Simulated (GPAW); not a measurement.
## How the form of the self-energy moves the gap of CaC2 (C2/m)

It takes space group C2/m (No. 12, monoclinic). Conventional cell: a = 7.158 Å, b = 3.831 Å, c = 7.416 Å, α = 90.00°, β = 106.97°, γ = 90.00°. Ca has 9 C at 2.57 to 2.92 Å nearest. Nearest to C lie 1 C at 1.25 Å and 4 Ca at 2.61 to 2.77 Å. Nearest to C lie 1 C at 1.25 Å and 5 Ca at 2.57 to 2.92 Å. Farther neighbours are not listed.

```xyz
6
Lattice="3.5789 -1.9153 0.0000 3.5789 1.9153 0.0000 -2.1642 0.0000 7.0929" Properties=species:S:1:pos:R:3 pbc="T T T"
Ca    4.0769    0.0000    5.3446
Ca    0.9166    0.0000    1.7483
C    -0.6542    0.0000    4.0026
C     5.6478    0.0000    3.0903
C     3.1082    0.0000    0.4132
C     1.8853    0.0000    6.6798
```

```yaml
method: DFT, LDA, plane waves, PAW (and 3 further levels or steps)
program: GPAW 26.7.0
settings_of_one_run: cutoff 600 eV, GPAW PAW setups 1.2.1 data release, 4×4×2 k-mesh, nbands 167
cost: 6 runs, 6 min in all on 4 MPI ranks of Arm Neoverse V1, shared host (the runs of this entry)
notes: The cell and positions are those that the Materials Project relaxed with its own functionals (PBE, PBE+U or r2SCAN), kept fixed. Bands and cutoff are finite, so the gap is not at the basis limit. The miss can reach some tenths of an eV and take either sign; the mesh is an error of its own. The program warns of a poor linear fit in the extrapolation of some level, so the extrapolated values are rough. The 4×4×2 mesh is coarse for this cell, which bears on the long-range parts of exchange and screening.
g0w0_godby_needs_plasmon_pole: 4.023 eV
one_shot_hse06: 3.723 eV
g0w0_extrapolated_in_the_cutoff: 4.307 eV
one_shot_hartree_fock: 9.958 eV
g0w0_full_frequency_hilbert_transform: 4.002 eV
known_limits: not at the basis limit; coarse k mesh
```

One-shot HSE06: −0.299 eV against G0W0, Godby-Needs plasmon pole. G0W0, extrapolated in the cutoff: +0.284 eV against G0W0, Godby-Needs plasmon pole, at other bands or cutoff, so not like for like.

[Paths, hosts, dates, memory and timing lines, banners, echoed tables and standing remarks are left out of the program output.]

[Logs are printed without paths, hosts, clocks, repeated set-up lines and the standing remarks that a program may print on its own settings, such as how far it seeks lower states.]

[Runs of the session that timed out or met a known fault of the program may be left out.]

[Hosts, paths, dates, database ids (printed as entryN), source tags and the programs' standing remarks are cut or masked in the printed files.]
